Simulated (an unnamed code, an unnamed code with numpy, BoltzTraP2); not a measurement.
**BaO: polar coupling, polarons and model mobilities**

Wanted: Fröhlich constants, polaron energies and a first estimate of mobilities in BaO. The cell was relaxed beforehand at this level; its volume lies 8.5 % under that of the starting entry.

Program: the unnamed code. Level of theory: DFT LDA, scalar-relativistic, plane waves, PAW. Results are calculated unless marked as measured.

## Step 1: Starting point

The structure is hexagonal, space group P6_3/mmc (No. 194). Conventional cell: a = 3.703 Å, b = 3.703 Å, c = 6.472 Å, α = 90.00°, β = 90.00°, γ = 120.00°. Nearest to Ba lie 6 O at 2.68 Å. O has 6 Ba at 2.68 Å nearest. Farther neighbours and most contacts between anions are not listed.

## Step 2: Tighter thresholds

The runs that follow take small differences, which need a base closer to rest than an ordinary relaxation gives.

input.yaml

```yaml
crystal:
  lattice:
    - [3.703490949, 2.799e-07, 0.0]
    - [-1.8517457169, 3.2073171045, 0.0]
    - [0.0, 0.0, 6.4721993917]
  atoms:
    - { symbol: Ba, position: [0.3333333333, 0.6666666667, 0.25] }
    - { symbol: Ba, position: [0.6666666667, 0.3333333333, 0.75] }
    - { symbol: O, position: [0.0, 0.0, 0.5] }
    - { symbol: O, position: [0.0, 0.0, 0.0] }
kpoints:
  mp_grid: { grid: [9, 9, 4] }
hamiltonian:
  xc: lda
scf:
  occupations: { method: fixed }
output:
  forces: true
  stress: true
  eigenvalues: true
  write_density: true
  write_potential: true
  elf: true
  volumetric_format: npy
relax:
  adjacent_minimum: "off"
  f_tol: 0.001
  max_steps: 60
  cell: { stress_tol: 0.01 }
```

The run is started by

```sh
$ dft run input.yaml --threads 2 --pin off --max-ram 5120MiB --backend cpu --events-out ev --progress --plain --runs-dir out
```

Numbers of over 12 decimals in the logs are rounded to 6 here.

What it wrote:

```text
Engine: dft, aarch64-unknown-linux-gnu
Pseudopotentials: kind: paw
Pseudopotential: Ba, paw, valence charge 10, recommended cutoff 420 eV (normal), Ba.paw
Pseudopotential: O, paw, valence charge 6, recommended cutoff 420 eV (normal), O.paw
Functional definition: SPW92
  exchange = slater_x
  correlation = pw_c
Crystal: 4 atoms, lattice volume = 76.879 Å³
Basis set: ecut = 420 eV, 1521 PW (Γ)
[...]
F+E_penalty+E_count = -12675.23962474 eV   max|allowed force component| = 2.963e-18 eV/Å   (the final SCF, on the basis selected at the relaxed cell)
  cell:  # Å, volume = 76.8656 Å³
    - [3.703211, 2.7987855681840227e-7, 0.0]
    - [-1.851606, 3.207075, 0.0]
    - [0.0, 0.0, 6.472092]
  atoms:
    - { symbol: Ba, position: [0.333333, 0.666667, 0.250000] }
    - { symbol: Ba, position: [0.666667, 0.333333, 0.750000] }
    - { symbol: O, position: [0, 0, 0.500000] }
    - { symbol: O, position: [0, 0, 0] }
[key lines of the parts left out:]
SCF converged after 6 iterations
Free energy (F): -12675.239625 eV
Fermi energy:    9.479613 eV
P = ⅓ Tr σ = -0.0009 GPa (-0.009 kbar)
```

Wall time 6.3 s (2 threads of Arm Neoverse V2, shared host); peak memory 0.35 GiB; 12 s of CPU time.

Little changed from the start: no atom moved by 0.005 Å and no cell edge by 0.1 %.

This step gave:

- free energy: -12675.2396 eV
- pressure: -9.43e-4 GPa
- energy per atom: -3168.8099 eV
- volume per atom: 19.22 Å³
- VBM k: 0.3333, 0.3333, -0.5
- CBM k: 0, 0.4444, 0
- gap on the ground-state mesh: 2.413 eV
- direct gap on the ground-state mesh: 2.454 eV

## Step 3: Effective masses

Central differences along 13 directions give the curvature at each extremum. Two step lengths are used, which the caption names.

input.yaml

```yaml
crystal:
  lattice:
    - [3.7032111223, 2.799e-07, 0.0]
    - [-1.8516058035, 3.2070747675, 0.0]
    - [0.0, 0.0, 6.4720917579]
  atoms:
    - { symbol: Ba, position: [0.3333333333, 0.6666666667, 0.25] }
    - { symbol: Ba, position: [0.6666666667, 0.3333333333, 0.75] }
    - { symbol: O, position: [0.0, 0.0, 0.5] }
    - { symbol: O, position: [0.0, 0.0, 0.0] }
kpoints:
  mp_grid: { grid: [9, 9, 4] }
hamiltonian:
  xc: lda
scf:
  occupations: { method: gaussian, width: 0.01 }
  n_extra_bands: 10
output:
  eigenvalues: true
  eigenstates:
    kpoints:
      - [0.0, -0.5, 0.0]
      - [0.004715075, -0.502357538, 0.0]
      - [0.0, -0.495916626, 0.0]
      - [0.0, -0.5, 0.008240523]
      - [0.003334062, -0.498779649, 0.0]
      - [0.003334061, -0.504554413, 0.0]
      - [0.003334061, -0.501667031, 0.00582693]
      - [0.003334061, -0.501667031, -0.00582693]
      [... 151 more points cut here ...]
checkpoint:
  read: start.run
  write: ck
  compress: false
  write_wavefunctions: false
  write_every: 100000
```

What it wrote:

```text
[...]
Crystal: 4 atoms, lattice volume = 76.866 Å³
Basis set: ecut = 420 eV, 1521 PW (Γ)
Bands: 26, of which v1, the nominal top of the filled ones, is band 16 counted from 1 (15 counted from 0)
Symmetry: 24 space group operations
[...]
k-points: 36 of 324
[...]
--- Band table (eV; the first three rows and the last of 36) ---
  k-point 0: bands = [... 12 lower, 8.3474, 8.3813, 8.3813, 9.4056, 12.8570, 13.2437, 13.6133, 14.8208, ... 6 higher]
  k-point 1: bands = [... 12 lower, 8.3346, 8.3586, 8.3586, 8.9415, 13.2951, 13.3559, 13.9507, 15.0893, ... 6 higher]
  k-point 2: bands = [... 12 lower, 8.3289, 8.3289, 8.3289, 8.3289, 13.5423, 13.5423, 15.3282, 15.3282, ... 6 higher]
  k-point 35: bands = [... 12 lower, 8.5320, 8.5320, 9.4796, 9.4796, 14.2822, 14.2822, 14.9336, 14.9336, ... 6 higher]
[key lines of the parts left out:]
SCF converged after 7 iterations
Free energy (F): -12675.239625 eV
Fermi energy:    10.686224 eV
```

Elapsed: 9 s, on 2 threads; peak memory 0.39 GiB.

This step gave:

```
gap                             : 2.365 eV
least direct gap at the extrema : 2.386 eV
```

Principal masses from central differences at 0.008 and 0.03 1/Å; none where several bands meet, where no mass tensor could be fitted or where the gap at the point is too small for a parabola. Band extrema:

```csv
band,point,k1,k2,k3,valleys in the zone,degeneracy,E - E_VBM (eV),direct gap there (eV),m1 (m_e),m2 (m_e),m3 (m_e),DOS mass of one valley (m_e),conductivity mass (m_e),non-parabolicity (1/eV)
conduction,M,0,-0.5,0,3,1,2.365,2.386,0.414,0.43,0.905,0.544,0.513,-
valence,H,0.3333,0.3333,-0.5,2,2,0,4.803,-,-,-,-,-,-
valence,M,0,-0.5,0,3,1,-0.0207,2.386,0.572,0.833,2.06,0.993,0.873,-
```

The refined gap is 2.365 eV, 48 meV under the value on the ground-state mesh, which misses an extremum. Spin–orbit coupling is left out, and with these heavy atoms it can move the edges and change the masses.

## Step 4: Deformation potentials

Levels of different cells share no zero. Differences between bands need none; single edges are taken against the potential at the nuclei.

This step: DFT LDA, scalar-relativistic, plane waves, PAW (unnamed code with numpy post-processing).

Numbers from this step:

```yaml
modulus_for_uniform_scaling_voigt: 84.6 GPa
conduction_volume_potential: 1.896 eV, from the electrostatic potential at the nuclei
valence_volume_potential: 0.639 eV, from the electrostatic potential at the nuclei
longitudinal_constants: 123.7, 123.7, 182 GPa, along x, y and z of the run's Cartesian frame, ions relaxed
effective_acoustic_potentials: 1.82, 0.61 eV, electrons and holes, as the scattering model takes them: the volume part, with a shear part where a uniaxial potential or b and d were obtained; below cubic symmetry the r.m.s. over the strain directions that were run, each counted once
bulk_modulus: 84.1 GPa
volume_deformation_potential_of_the_gap: 1.258 eV, dE_gap/dlnV
pressure_coefficient_of_the_gap: -15.2 meV/GPa
```

Central differences at +-0.005; hydro per unit volume strain; mean over a degenerate set; potential at the nuclei: smooth potential under a Gaussian of 0.2 Å, mean over atoms; neither reference gives absolute potentials. Deformation, by row:

```csv
strain,band,point,kx (Å⁻¹),ky (Å⁻¹),kz (Å⁻¹),"dE/d(strain), from the electrostatic potential at the nuclei (eV)",the same from the deepest semicore band (eV),lowest branch less the mean (eV),highest branch less the mean (eV)
hydro,conduction,M,-0.848,0.49,0,1.896,-,-,-
hydro,valence,H,-1.131,0,-0.485,0.639,-,0,0
xx,conduction,M,-0.848,0.49,0,1.924,-,-,-
xx,conduction,M,0,-0.98,0,2.762,-,-,-
xx,valence,H,-1.131,0,-0.485,0.831,-,0,0
zz,conduction,M,-0.848,0.49,0,1.279,-,-,-
zz,valence,H,-1.131,0,-0.485,0.249,-,0,0
```

One per cent more volume, by uniform scaling, moves the gap of 2.37 eV by +13 meV.

## Step 5: Zone-centre phonons and dielectric response

The response to fields and displacements at Γ gives ε∞, the Born charges and the optical modes.

This step: DFT LDA, scalar-relativistic, plane waves, PAW (unnamed code).

input.yaml, the sections that differ from step 3:

```yaml
scf:
  occupations: { method: fixed }
output:
  eigenvalues: true
phonons:
  method: dfpt
  dielectric: true
  rigid_motions: translations
# crystal, kpoints, hamiltonian: as in step 3
# checkpoint: removed
```

What it wrote:

```text
[...]
Crystal: 4 atoms, lattice volume = 76.866 Å³
Basis set: ecut = 420 eV, 1521 PW (Γ), exchange–correlation on 50×50×96 points (8 copies of the dense FFT grid, shifted against one another)
Bands: 20, of which v1, the nominal top of the filled ones, is band 16 counted from 1 (15 counted from 0)
[... 1 set-up line as in the run before ...]
k-points: 95 of 324 (irreducible under 2 space group operations, time reversal used)
[...]
optical modes at Γ + LO–TO along q̂ = [1.0000, 0.0000, 0.0000]:
      ω (cm⁻¹)  modes    IR ((D/Å)²/amu)
[...]
optical modes at Γ + LO–TO along q̂ = [0.0000, 1.0000, 0.0000]:
      ω (cm⁻¹)  modes    IR ((D/Å)²/amu)
[...]
optical modes at Γ + LO–TO along q̂ = [0.0000, 0.0000, 1.0000]:
      ω (cm⁻¹)  modes    IR ((D/Å)²/amu)
[...]
175.42      1             0.0000
        223.50      2            39.3937
        430.21      1            28.6323
        440.28      1             0.0000
[key lines of the parts left out:]
SCF converged after 8 iterations
Free energy (F): -12675.239625 eV
Fermi energy:    9.479613 eV
```

It took 83 s on 2 threads; peak memory 0.95 GiB.

This step gave:

| Item | Value |
| --- | --- |
| CBM k | 0.4444, 0, 0 |
| point group | 6/mmm |

ε∞:

```
4.64 0.00 0.00
0.00 4.64 0.00
0.00 0.00 4.89
```

ε₀ (ions relaxed, fixed cell):

```
15.58  0.00  0.00
 0.00 15.58  0.00
 0.00  0.00 40.13
```

Born charge (rows field, columns displacement) (e), principal values of the symmetric part by kind of site:

```csv
atom,atoms with these values,low,middle,high,mean
Ba1,2,2.47,2.47,2.98,2.64
O3,2,-2.98,-2.47,-2.47,-2.64
```

In full for O3:

```
-2.47  0.00  0.00
 0.00 -2.47  0.00
 0.00  0.00 -2.98
```

Transverse modes. Lines of the infrared spectrum (strongest = 100):

```csv
position (cm⁻¹),label,"IR intensity ((D/A)^2/amu), degenerate modes summed, relative"
86,E2g,0.0
150,A2u,73
174,E2u,0.0
175,B1g,0.0
224,E1u,100
440,B2u,0.0
```

No LO-TO term; unit eigenvectors of the mass-weighted matrix. Modes at Γ, with each element's share of the kinetic energy:

```csv
mode,frequency (cm⁻¹),symmetry,Ba %,O %
1,0.0,-,90,10
2,0.0,-,90,10
3,0.0,-,90,10
4,86.3,E2g,100,0
5,86.3,E2g,100,0
6,150.1,A2u,10,90
7,173.6,E2u,0,100
8,173.6,E2u,0,100
9,175.4,B1g,100,0
10,223.5,E1u,10,90
11,223.5,E1u,10,90
12,440.3,B2u,0,100
```

Displacements in mode 5 (86.3 cm⁻¹), the largest set to 1:
```
Ba1 -1.00  0.03  0.00
Ba2  1.00 -0.03  0.00
O3   0.00  0.00  0.00
O4   0.00  0.00  0.00
```

Displacements in mode 10 (223.5 cm⁻¹), the largest set to 1:
```
Ba1 -0.12  0.00  0.00
Ba2 -0.12  0.00  0.00
O3   1.00  0.00  0.00
O4   1.00  0.00  0.00
```

The ions raise the dielectric constant from 4.72 to 23.8, as means over the axes. At Γ itself the modes leave out the LO-TO term; with it the longitudinal polar modes lie above their transverse partners.

## Step 6: Polaron and mobility models

The masses and dielectric data now enter closed formulas: Feynman's polaron for polar coupling, and, with the potentials and the stiffness, relaxation times for acoustic, polar and impurity scattering.

This step: DFT LDA, scalar-relativistic, plane waves, PAW (unnamed code with numpy post-processing).

This step gave:

```
electron hydrogenic level : 12.4 meV, effective-mass donor or acceptor, conductivity mass and static constant
electron bohr radius      : 24.5 Å
hole hydrogenic level     : 27.8 meV, effective-mass donor or acceptor, conductivity mass and static constant
hole bohr radius          : 10.9 Å
Wannier exciton binding   : 217, 8.56 meV, with eps_inf and with eps_static
```

Parabolic valleys; elastic rates added, polar scattering with in-scattering (Rode's ladder). Electrons at 300 K, model:

```csv
n = N_ionised (cm^-3),mobility (cm²/Vs),|S| (uV/K),conductivity (S/cm),power factor (uW/cm K²)
1.00e15,64.4,1053,0.0103,0.0114
1.00e16,64.3,854,0.103,0.0752
1.00e17,63.5,657,1.02,0.439
1.00e18,59.9,461,9.59,2.04
1.00e19,50.2,270,80.4,5.88
1.00e20,37.8,115,606,8.05
```

Isotropic Froehlich model, one effective LO mode; binding, v, w, mass and radius near 0 K, while the mobility takes v and w at 300 K. Polarons, by row:

```csv
carrier,Froehlich alpha,alpha hw (meV),Feynman binding energy (meV),v,w,model mass v²/w² (band masses),radius (Å),Hellwarth mobility at 300 K (cm²/Vs)
electron,2.03,105,108,3.2,2.66,1.45,20.3,25.3
hole,3.53,182,193,3.51,2.4,2.13,8.52,4.32
```

300 K, model. Mobility, electron, mobility against carriers:

```csv
carriers (cm^-3),"mobility, electron, mobility (cm²/Vs)"
1.0e15,64.4
1.0e16,64.3
1.0e17,63.5
1.0e18,59.9
1.0e19,50.2
1.0e20,37.8
```

Models at n = N_ionised = 1e16 cm^-3; no intervalley or optical deformation scattering. The electron mobility by temperature; values in cm²/Vs:

```csv
temperature (K),Hellwarth polaron,acoustic,polar optical,impurity,total
100,620,66700,5060,40900,3840
150,117,36300,644,66700,615
200,53.4,23600,213,95200,209
300,25.3,12800,64.8,1.6e5,64.3
400,17.7,8340,35.3,2.3e5,35.1
500,14.3,5960,24.8,3.0e5,24.7
700,11.2,3600,17,4.7e5,16.9
```

Models at n = N_ionised = 1e16 cm^-3; no intervalley or optical deformation scattering. Hole mobility, Hellwarth polaron against temperature:

```csv
temperature (K),"hole mobility, Hellwarth polaron (cm²/Vs)"
100,106
150,20
200,9.05
300,4.32
400,3.09
500,2.57
700,2.1
```

Formulas: α = (e²/4πε₀ħ)(1/ε∞ − 1/ε₀)√(m/2ħω) with the density-of-states mass of one valley; Feynman's variational v and w at temperature (Ōsaka), with Hellwarth's mobility on the conductivity mass; acoustic rate ∝ D² kT g(E)/C; Brooks–Herring impurities; elastic rates added at each energy, and the polar term solved with its in-scattering on Rode's ladder of energies E ± ħω; hydrogenic level 13.6 eV · m/ε₀² on the conductivity mass. The relaxation-time rows were computed again from the same inputs, since a first pass had left out the in-scattering and read low.

The models took:

| Property | Result |
| --- | --- |
| masses from | DFT LDA, scalar-relativistic, plane waves, PAW  |
| coupling from | DFT LDA, scalar-relativistic, plane waves, PAW  |
| ε∞ | 4.72  |
| ε static | 23.76  |
| LO energy | 51.64 meV, effective (Hellwarth-Biaggio B) |
| longitudinal modulus | 143.2 GPa |
| potential reference | electrostatic potential at the nuclei  |
| electron DOS mass | 0.544 m_e, one valley and band |
| electron conductivity mass | 0.513 m_e |
| electron valleys or bands | 3  |
| electron deformation potential | 1.82 eV (0.5 at least) |
| hole DOS mass | 1.64 m_e, one valley and band |
| hole conductivity mass | 1.16 m_e |
| hole valleys or bands | 4  |

## Step 7: Outcome

- electron polaron: α = 2.03, binding 108 meV, Hellwarth mobility (polar modes) 25.3 cm²/Vs at 300 K
- hole polaron: α = 3.53, binding 193 meV, Hellwarth mobility (polar modes) 4.32 cm²/Vs at 300 K
- electron mobility, model, 300 K, 1e17 cm⁻³: 63.5 cm²/Vs
- electron hydrogenic level: 12.4 meV, effective-mass donor or acceptor, conductivity mass and static constant
- electron bohr radius: 24.5 Å
- hole hydrogenic level: 27.8 meV, effective-mass donor or acceptor, conductivity mass and static constant
- hole bohr radius: 10.9 Å
- Wannier exciton binding: 217, 8.56 meV, with eps_inf and with eps_static

In words: The relaxation-time mobilities include in-scattering, computed again from the inputs after a first pass without it. Both carriers couple with intermediate strength, and form large polarons of raised mass. No relaxation-time mobility is given for the hole: its polar coupling is too strong for a scattering picture. The continuum model cannot tell whether a carrier traps itself on a few atoms, as holes do in many halides and oxides. Two models stand side by side: the polaron model dresses the carrier and counts polar modes alone, while the relaxation-time model keeps the bare mass and adds acoustic and impurity scattering, so their mobilities need not agree. Hellwarth's formula also reads low where kT is well under the phonon energy, by about 3kT/2ħω. For electrons at 300 K and 1e16 cm⁻³ the polar optical scattering limits the model's mobility. These are closed-form models on parabolic, isotropic bands, good for trends. They leave out intervalley, optical deformation and piezoelectric scattering, so where polar coupling is weak the mobilities can be several times too high, for holes up to ten times. Semilocal functionals usually give gaps that are too small, and light masses that are too light along with them. Spin–orbit coupling is left out, which can shift and split bands of the heavier elements.

[Launcher and loader lines and one remark on files are left out of these logs.]

[Logs are printed without paths, hosts, clocks, repeated set-up lines and the standing remarks that a program may print on its own settings, such as how far it seeks lower states.]

[Hosts, paths, dates, database ids (printed as entryN), source tags and the programs' standing remarks are cut or masked in the printed files.]
